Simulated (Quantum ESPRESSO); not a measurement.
**BaCd2P2 (P-3m1): cell and dielectric tensors by ph.x**

Aim: the relaxed cell of BaCd2P2 (P-3m1) and its electronic and static dielectric tensors, which screen a charged defect from its periodic copies.

Method: Quantum ESPRESSO plane-wave DFT, PBEsol, GBRV 1.5 PBEsol potentials, in Quantum ESPRESSO 7.5.

## 1. Starting point

Symmetry: P-3m1, No. 164, trigonal system. The conventional cell has a = 4.437 Å, b = 4.437 Å, c = 7.615 Å, α = 90.00°, β = 90.00°, γ = 120.00°. Ba has 6 P at 3.28 Å nearest. Cd has 4 P at 2.68 to 2.76 Å nearest. P has 4 Cd at 2.68 to 2.76 Å and 3 Ba at 3.28 Å nearest. Farther neighbours are not listed.

## 2. Relaxing cell and atoms

Linear response needs a structure at rest, so cell and atoms are relaxed first, and a last SCF run takes the basis of the final cell.

Input file pw.in:

```
&CONTROL
  calculation = 'vc-relax'
  prefix = 'pwscf'
  outdir = './tmp'
  pseudo_dir = './pseudo'
  tprnfor = .true.
  tstress = .true.
  disk_io = 'low'
  nstep = 70
  forc_conv_thr = 0.00019
  etot_conv_thr = 0.0001
/
&SYSTEM
  ibrav = 0
  A = 4.4372007
  nat = 5
  ntyp = 3
  ecutwfc = 40
  ecutrho = 324
  nbnd = 26
  occupations = 'fixed'
/
&ELECTRONS
  conv_thr = 5d-09
  electron_maxstep = 100
  mixing_beta = 0.5
/
&IONS
  ion_dynamics = 'bfgs'
/
&CELL
  press_conv_thr = 0.3
/
ATOMIC_SPECIES
Ba   137.3270 ba_pbesol_v1.uspp.F.UPF
Cd   112.4140 cd_pbesol_v1.uspp.F.UPF
P     30.9738 p_pbesol_v1.5.uspp.F.UPF
CELL_PARAMETERS alat
   1.0000000000    0.0000000000    0.0000000000
  -0.5000000113    0.8660253975    0.0000000000
   0.0000000000    0.0000000000    1.7161389161
ATOMIC_POSITIONS alat
Ba     0.0000000000    0.0000000000    0.0000000000
Cd     0.5000000012    0.2886751296    0.6344360323
Cd    -0.0000000125    0.5773502679    1.0817028839
P      0.5000000012    0.2886751296    1.2554782353
P     -0.0000000125    0.5773502679    0.4606606809
K_POINTS automatic
7 7 4 0 0 0
```

Started as:

```bash
$ OMP_NUM_THREADS=1 mpirun -n 4 pw.x -nk 4 -in pw.in > pw.out
```

The program printed:

```text
[shortened: banners, details of potentials and solvers, and blank lines are left out]
     Message from routine setup:
     using ibrav=0 with symmetry is DISCOURAGED, use correct ibrav instead
     K-points division:     npool     =       4
     G-vector sticks info
     bravais-lattice index     =            0
     lattice parameter (alat)  =       8.3851  a.u.
     unit-cell volume          =     876.2073 (a.u.)^3
     number of atoms/cell      =            5
     number of atomic types    =            3
     number of electrons       =        44.00
     number of Kohn-Sham states=           26
     kinetic-energy cutoff     =      40.0000  Ry
     charge density cutoff     =     324.0000  Ry
     scf convergence threshold =      5.0E-09
     mixing beta               =       0.5000
     number of iterations used =            8  plain     mixing
     energy convergence thresh.=      1.0E-04
     force convergence thresh. =      1.9E-04
     press convergence thresh. =      3.0E-01
     Exchange-correlation= SLA  PW   PSX  PSC
                           (   1   4  10   8   0   0   0)
     nstep                     =           70
     crystal axes: (cart. coord. in units of alat)
               a(1) = (   1.000000   0.000000   0.000000 )
               a(2) = (  -0.500000   0.866025   0.000000 )
               a(3) = (   0.000000   0.000000   1.716139 )
     PseudoPot. # 1 for Ba read from file:
     ba_pbesol_v1.uspp.F.UPF
     Pseudo is Ultrasoft + core correction, Zval = 10.0
[...]
PseudoPot. # 2 for Cd read from file:
     cd_pbesol_v1.uspp.F.UPF
     Pseudo is Ultrasoft + core correction, Zval = 12.0
[...]
PseudoPot. # 3 for P  read from file:
     p_pbesol_v1.5.uspp.F.UPF
     Pseudo is Ultrasoft + core correction, Zval =  5.0
[...]
atomic species   valence    mass     pseudopotential
     Ba               10.00   137.32700     Ba( 1.00)
     Cd               12.00   112.41400     Cd( 1.00)
     P                 5.00    30.97380     P ( 1.00)
     12 Sym. Ops., with inversion, found
     site n.     atom                  positions (alat units)
         1        Ba     tau(   1) = (   0.0000000   0.0000000   0.0000000  )
         2        Cd     tau(   2) = (   0.5000000   0.2886751   0.6344360  )
[...]
number of k points=    28
                       cart. coord. in units 2pi/alat
        k(    1) = (   0.0000000   0.0000000   0.0000000), wk =   0.0102041
        k(    2) = (   0.0000000   0.0000000   0.1456759), wk =   0.0204082
[...]
Dense  grid:    86243 G-vectors     FFT dimensions: (  50,  50,  90)
     Smooth grid:    29985 G-vectors     FFT dimensions: (  36,  36,  60)
     starting charge      42.9858, renormalised to      44.0000
     Self-consistent Calculation
     iteration #  1     ecut=    40.00 Ry     beta= 0.50
     total energy              =    -330.24035663 Ry
     estimated scf accuracy    <       0.27463378 Ry
     iteration #  2     ecut=    40.00 Ry     beta= 0.50
[...]
total energy              =    -330.32073188 Ry
     estimated scf accuracy    <       0.00000082 Ry
     iteration #  9     ecut=    40.00 Ry     beta= 0.50
[...]
k = 0.0000 0.0000 0.0000 (  3803 PWs)   bands (ev):
   -19.2649  -4.8419  -4.3329  -4.3329  -2.3629  -1.7115  -0.4007  -0.4007
    -0.3863  -0.3863  -0.0670  -0.0670   0.0388   0.2136   0.2136   0.5249
[...]
k = 0.0000 0.0000 0.1457 (  3773 PWs)   bands (ev):
   -19.2649  -4.8605  -4.3330  -4.3330  -2.2421  -1.7477  -0.4032  -0.4032
    -0.3807  -0.3807  -0.0652  -0.0652   0.0412   0.2085   0.2085   0.3383
[...]
[... the bands of further k-points are left out ...]
     highest occupied, lowest unoccupied level (ev):     8.1467    8.7643
!    total energy              =    -330.32073211 Ry
     estimated scf accuracy    <          4.5E-09 Ry
[...]
convergence has been achieved in   9 iterations
     Forces acting on atoms (cartesian axes, Ry/au):
     atom    1 type  1   force =     0.00000000   -0.00000000    0.00000000
     atom    2 type  2   force =     0.00000000    0.00000000   -0.00084464
[...]
Total force =     0.002810     Total SCF correction =     0.000120
          total   stress  (Ry/bohr**3)                   (kbar)     P=      -25.06
  -0.00017034  -0.00000000   0.00000000          -25.06       -0.00        0.00
  -0.00000000  -0.00017034   0.00000000           -0.00      -25.06        0.00
[...]
number of scf cycles    =   1
     number of bfgs steps    =   0
     enthalpy           new  =    -330.3207321101 Ry
     new trust radius        =       0.0252107998 bohr
[...]
new unit-cell volume =    865.06147 a.u.^3 (   128.18888 Ang^3 )
[...]
CELL_PARAMETERS (alat=  8.38509408)
   0.995741534  -0.000000000   0.000000000
  -0.497870778   0.862337458   0.000000000
[...]
ATOMIC_POSITIONS (alat)
Ba               0.0000000000       -0.0000000000       -0.0000000000
Cd               0.4978707682        0.2874458163        0.6316343141
[...]
Self-consistent Calculation
     iteration #  1     ecut=    40.00 Ry     beta= 0.50
     total energy              =    -330.32229185 Ry
     estimated scf accuracy    <       0.00019403 Ry
[... 87 further cycles ...]
     iteration #  4     ecut=    40.00 Ry     beta= 0.50
[...]
total energy              =    -330.32399424 Ry
     estimated scf accuracy    <          5.3E-11 Ry
     iteration # 13     ecut=    40.00 Ry     beta= 0.50
     End of self-consistent calculation
          k = 0.0000 0.0000 0.0000 (  3563 PWs)   bands (ev):
   -18.5408  -4.2707  -3.6123  -3.6123  -2.0019  -1.2359   0.0460   0.0460
     0.0669   0.0669   0.4089   0.4089   0.5348   0.7219   0.7219   1.0807
[...]
k =-0.0000-0.0000 0.1483 (  3574 PWs)   bands (ev):
   -18.5407  -4.2984  -3.6125  -3.6125  -1.8636  -1.2642   0.0424   0.0424
     0.0745   0.0745   0.4113   0.4113   0.5372   0.7148   0.7148   0.8511
[...]
[... the bands of further k-points are left out ...]
     highest occupied, lowest unoccupied level (ev):     8.7212    9.4484
!    total energy              =    -330.32399424 Ry
     estimated scf accuracy    <          1.5E-11 Ry
     The total energy is the sum of the following terms:
     one-electron contribution =     -73.35923264 Ry
     hartree contribution      =      68.79676072 Ry
     xc contribution           =    -117.54066008 Ry
     ewald contribution        =    -208.22086224 Ry
     convergence has been achieved in  13 iterations
     Forces acting on atoms (cartesian axes, Ry/au):
     atom    1 type  1   force =     0.00000000    0.00000000    0.00000000
     atom    2 type  2   force =     0.00000000    0.00000000   -0.00007617
[...]
Total force =     0.000115     Total SCF correction =     0.000016
     SCF correction compared to forces is large: reduce conv_thr to get better values
          total   stress  (Ry/bohr**3)                   (kbar)     P=       -0.97
  -0.00000644  -0.00000000   0.00000000           -0.95       -0.00        0.00
  -0.00000000  -0.00000644   0.00000000           -0.00       -0.95        0.00
[...]
JOB DONE.
```

Elapsed: 3.9 min, on 4 MPI ranks of AMD EPYC 7R13 (Zen 3), shared host; peak memory 0.94 GiB.

The volume goes from 129.84 to 123.90 Å³, a change of -4.6 %.

## 3. Response to a field and to displacements

After an SCF run on the relaxed cell, ph.x solves the response to a uniform field (electronic tensor, Born charges) and to each displacement at the zone centre; dynmat.x imposes the sum rule and adds the polar modes' share, which gives the static tensor.

Input file pw.in:

```
&CONTROL
  calculation = 'scf'
  prefix = 'pwscf'
  outdir = './tmp'
  pseudo_dir = './pseudo'
  tprnfor = .true.
  disk_io = 'low'
/
&SYSTEM
  ibrav = 0
  A = 4.3737204
  nat = 5
  ntyp = 3
  ecutwfc = 40
  ecutrho = 324
  nbnd = 26
  occupations = 'fixed'
/
&ELECTRONS
  conv_thr = 5d-09
  electron_maxstep = 100
  mixing_beta = 0.5
/
ATOMIC_SPECIES
Ba   137.3270 ba_pbesol_v1.uspp.F.UPF
Cd   112.4140 cd_pbesol_v1.uspp.F.UPF
P     30.9738 p_pbesol_v1.5.uspp.F.UPF
CELL_PARAMETERS alat
   0.9999999991   -0.0000000002    0.0000000000
  -0.5000000110    0.8660253967    0.0000000000
   0.0000000000    0.0000000000    1.7099395548
ATOMIC_POSITIONS alat
Ba     0.0000000000    0.0000000000    0.0000000000
Cd     0.5000000007    0.2886751292    0.6303330623
Cd    -0.0000000126    0.5773502673    1.0796064926
P      0.5000000007    0.2886751292    1.2564133764
P     -0.0000000126    0.5773502673    0.4535261785
K_POINTS automatic
6 6 4 0 0 0
```

Input file ph.in:

```
dielectric tensors
&INPUTPH
  prefix = 'pwscf'
  outdir = './tmp'
  tr2_ph = 1d-15
  epsil = .true.
  trans = .true.
  fildyn = 'dyn'
  alpha_mix(1) = 0.5
/
0.0 0.0 0.0
```

Input file dynmat.in:

```
&INPUT
  fildyn = 'dyn'
  asr = 'crystal'
  lperm = .true.
/
```

Started as:

```bash
$ OMP_NUM_THREADS=1 mpirun -n 4 pw.x -nk 4 -in pw.in > pw.out
$ OMP_NUM_THREADS=1 mpirun -n 4 ph.x -nk 4 -in ph.in > ph.out
$ OMP_NUM_THREADS=1 dynmat.x -in dynmat.in > dynmat.out
```

The program printed:

```text
[shortened: banners, details of potentials and solvers, and blank lines are left out]
[banner, memory and clock lines left out]
     ./tmp/pwscf.save/
     IMPORTANT: XC functional enforced from input :
     Exchange-correlation= PBESOL
                           (   1   4  10   8   0   0   0)
     Any further DFT definition will be discarded
     Please, verify this is what you really want
     G-vector sticks info
     Number and degeneracy of irreps per q-point
       N         xq(1)         xq(2)         xq(3)   N irreps
       1   0.000000000   0.000000000   0.000000000      10
        1   1   2   2   1   1   1   2   2   2
     Calculation of q =    0.0000000   0.0000000   0.0000000
     dielectric tensors
     bravais-lattice index     =            0
     lattice parameter (alat)  =       8.2651  a.u.
     unit-cell volume          =     836.1054 (a.u.)^3
     number of atoms/cell      =            5
     number of atomic types    =            3
     kinetic-energy cut-off    =      40.0000  Ry
     charge density cut-off    =     324.0000  Ry
     convergence threshold     =      1.0E-15
     beta                      =       0.5000
     number of iterations used =            4
     Exchange-correlation= PBESOL
                           (   1   4  10   8   0   0   0)
     crystal axes: (cart. coord. in units of alat)
               a(1) = (  1.0000 -0.0000  0.0000 )
               a(2) = ( -0.5000  0.8660  0.0000 )
               a(3) = (  0.0000  0.0000  1.7099 )
     Atoms inside the unit cell:
     site n.  atom      mass           positions (alat units)
        1  Ba    137.3270   tau(    1) = (    0.00000    0.00000    0.00000  )
        2  Cd    112.4140   tau(    2) = (    0.50000    0.28868    0.63033  )
        3  Cd    112.4140   tau(    3) = (   -0.00000    0.57735    1.07961  )
        4  P      30.9738   tau(    4) = (    0.50000    0.28868    1.25641  )
        5  P      30.9738   tau(    5) = (   -0.00000    0.57735    0.45353  )
     Computing dynamical matrix for
                    q = (   0.0000000   0.0000000   0.0000000 )
     13 Sym.Ops. (with q -> -q+G )
     G cutoff =  560.6412  (  82455 G-vectors)     FFT grid: ( 48, 48, 81)
     G cutoff =  276.8599  (  28557 G-vectors)  smooth grid: ( 36, 36, 60)
     number of k points=    24
                       cart. coord. in units 2pi/alat
        k(    1) = (   0.0000000   0.0000000   0.0000000), wk =   0.0138889
[... left out ...]
     PseudoPot. # 1 for Ba read from file:
     ba_pbesol_v1.uspp.F.UPF
     Pseudo is Ultrasoft + core correction, Zval = 10.0
[...]
PseudoPot. # 2 for Cd read from file:
     cd_pbesol_v1.uspp.F.UPF
     Pseudo is Ultrasoft + core correction, Zval = 12.0
[...]
PseudoPot. # 3 for P  read from file:
     p_pbesol_v1.5.uspp.F.UPF
     Pseudo is Ultrasoft + core correction, Zval =  5.0
[...]
Mode symmetry, D_3d (-3m)  point group:
     Electric field:
     Dielectric constant
     Born effective charges as d Force / d E
     Atomic displacements:
     There are   10 irreducible representations
     Representation     1      1 modes -  To be done
[... left out ...]
      Ez  (       -0.00000       -0.00000       -3.60975 )
           atom    5  P     Mean Z*:       -3.66798
      Ex  (       -3.69710       -0.00000       -0.00000 )
      Ey  (       -0.00000       -3.69710       -0.00000 )
      Ez  (        0.00000        0.00000       -3.60975 )
          Effective charges Sum: Mean:       -0.37526
             -0.54931       -0.00000        0.00000
[... left out ...]
          Effective charges (d Force / dE) in cartesian axis with asr applied:
           atom    1  Ba    Mean Z*:        3.00005
      E*x (        2.52810        0.00000        0.00000 )
      E*y (        0.00000        2.52810        0.00000 )
      E*z (       -0.00000        0.00000        3.94394 )
           atom    2  Cd    Mean Z*:        2.09291
      E*x (        2.32319       -0.00000        0.00000 )
      E*y (       -0.00000        2.32319       -0.00000 )
      E*z (        0.00000        0.00000        1.63235 )
           atom    3  Cd    Mean Z*:        2.09291
      E*x (        2.32319       -0.00000       -0.00000 )
      E*y (       -0.00000        2.32319       -0.00000 )
      E*z (        0.00000       -0.00000        1.63235 )
           atom    4  P     Mean Z*:       -3.59293
      E*x (       -3.58724        0.00000        0.00000 )
      E*y (        0.00000       -3.58724        0.00000 )
      E*z (       -0.00000       -0.00000       -3.60432 )
           atom    5  P     Mean Z*:       -3.59293
      E*x (       -3.58724        0.00000        0.00000 )
      E*y (        0.00000       -3.58724       -0.00000 )
      E*z (        0.00000        0.00000       -3.60432 )
     Representation #   1 mode #   1
     Self-consistent Calculation
[... left out ...]
     Self-consistent Calculation
[... left out ...]
     Self-consistent Calculation
[... left out ...]
          Dielectric constant in cartesian axis
          (      17.763383595       0.000000225      -0.000000000 )
          (       0.000000225      17.763383843      -0.000000000 )
          (       0.000000000      -0.000000000      12.810891047 )
[... left out ...]
     freq (    1) =       0.318625 [THz] =      10.628201 [cm-1]
     freq (    2) =       0.332432 [THz] =      11.088739 [cm-1]
     freq (    3) =       0.332432 [THz] =      11.088739 [cm-1]
     freq (    4) =       2.064801 [THz] =      68.874349 [cm-1]
     freq (    5) =       2.064801 [THz] =      68.874350 [cm-1]
     freq (    6) =       2.525873 [THz] =      84.254048 [cm-1]
     freq (    7) =       2.525873 [THz] =      84.254050 [cm-1]
     freq (    8) =       3.130112 [THz] =     104.409305 [cm-1]
     freq (    9) =       3.729248 [THz] =     124.394328 [cm-1]
     freq (   10) =       5.361943 [THz] =     178.855156 [cm-1]
     freq (   11) =       6.720501 [THz] =     224.171799 [cm-1]
     freq (   12) =       6.720502 [THz] =     224.171802 [cm-1]
     freq (   13) =       7.155425 [THz] =     238.679300 [cm-1]
     freq (   14) =       7.155426 [THz] =     238.679304 [cm-1]
     freq (   15) =       7.706883 [THz] =     257.073951 [cm-1]
[... left out ...]
     freq (   1-   1) =         10.6  [cm-1]   --> A_2u L_2'       I
     freq (   2-   3) =         11.1  [cm-1]   --> E_u  L_3'       I
     freq (   4-   5) =         68.9  [cm-1]   --> E_g  L_3        R
     freq (   6-   7) =         84.3  [cm-1]   --> E_u  L_3'       I
     freq (   8-   8) =        104.4  [cm-1]   --> A_1g L_1        R
     freq (   9-   9) =        124.4  [cm-1]   --> A_2u L_2'       I
     freq (  10-  10) =        178.9  [cm-1]   --> A_2u L_2'       I
     freq (  11-  12) =        224.2  [cm-1]   --> E_u  L_3'       I
     freq (  13-  14) =        238.7  [cm-1]   --> E_g  L_3        R
     freq (  15-  15) =        257.1  [cm-1]   --> A_1g L_1        R
```

It took 12 min on 4 MPI ranks; peak memory 0.75 GiB; 47 min of CPU time.

dynmat.x ends with

```
# mode   [cm-1]    [THz]      IR
    1     -0.00   -0.0000    0.0000
    2     -0.00   -0.0000    0.0000
    3      0.00    0.0000    0.0000
    4     68.87    2.0648    0.0000
    5     68.87    2.0648    0.0000
    6     84.04    2.5193    0.1609
    7     84.04    2.5193    0.1609
    8    104.41    3.1301    0.0000
    9    124.20    3.7233    4.3903
   10    179.34    5.3764   18.6697
   11    224.58    6.7327   22.2983
   12    224.58    6.7327   22.2983
   13    238.68    7.1554    0.0000
   14    238.68    7.1554    0.0000
   15    257.07    7.7069    0.0000

Electronic dielectric permittivity tensor (relative, adimensional)
        17.763384    0.000000    0.000000
         0.000000   17.763384   -0.000000
        -0.000000   -0.000000   12.810891

 ... with zone-center polar mode contributions
        25.766433    0.000000   -0.000000
         0.000000   25.766433    0.000000
        -0.000000    0.000000   27.703199
```

Electronic dielectric tensor:

```
17.76  0.00  0.00
 0.00 17.76  0.00
 0.00  0.00 12.81
```

Static dielectric tensor:

```
25.77  0.00  0.00
 0.00 25.77  0.00
 0.00  0.00 27.70
```

Optical modes at the zone centre without the long-range field (cm⁻¹): 69, 69, 84, 84, 104, 124, 179, 225, 225, 239, 239, 257.

## 4. Results

```json
{"electronic dielectric constant, mean": "16.11", "static dielectric constant, mean": "26.41", "lowest optical mode": "69 cm⁻¹", "highest optical mode without the long-range field": "257 cm⁻¹"}
```

In words: The electrons alone screen by 16.11 on average and the ions raise this to 26.41, so the ions give 39 % of the static constant. The static tensor is anisotropic, from 25.77 to 27.70. All optical modes are real, so the cell is stable against zone-centre distortions; other wavevectors weren't tested. A semilocal functional tends to give too large an electronic constant, the mesh wasn't converged for it, and all is harmonic and at 0 K.

[Logs are printed without paths, hosts, clocks, repeated set-up lines and the standing remarks that a program may print on its own settings, such as how far it seeks lower states.]

[Hosts, paths, dates, database ids (printed as entryN), source tags and the programs' standing remarks are cut or masked in the printed files.]
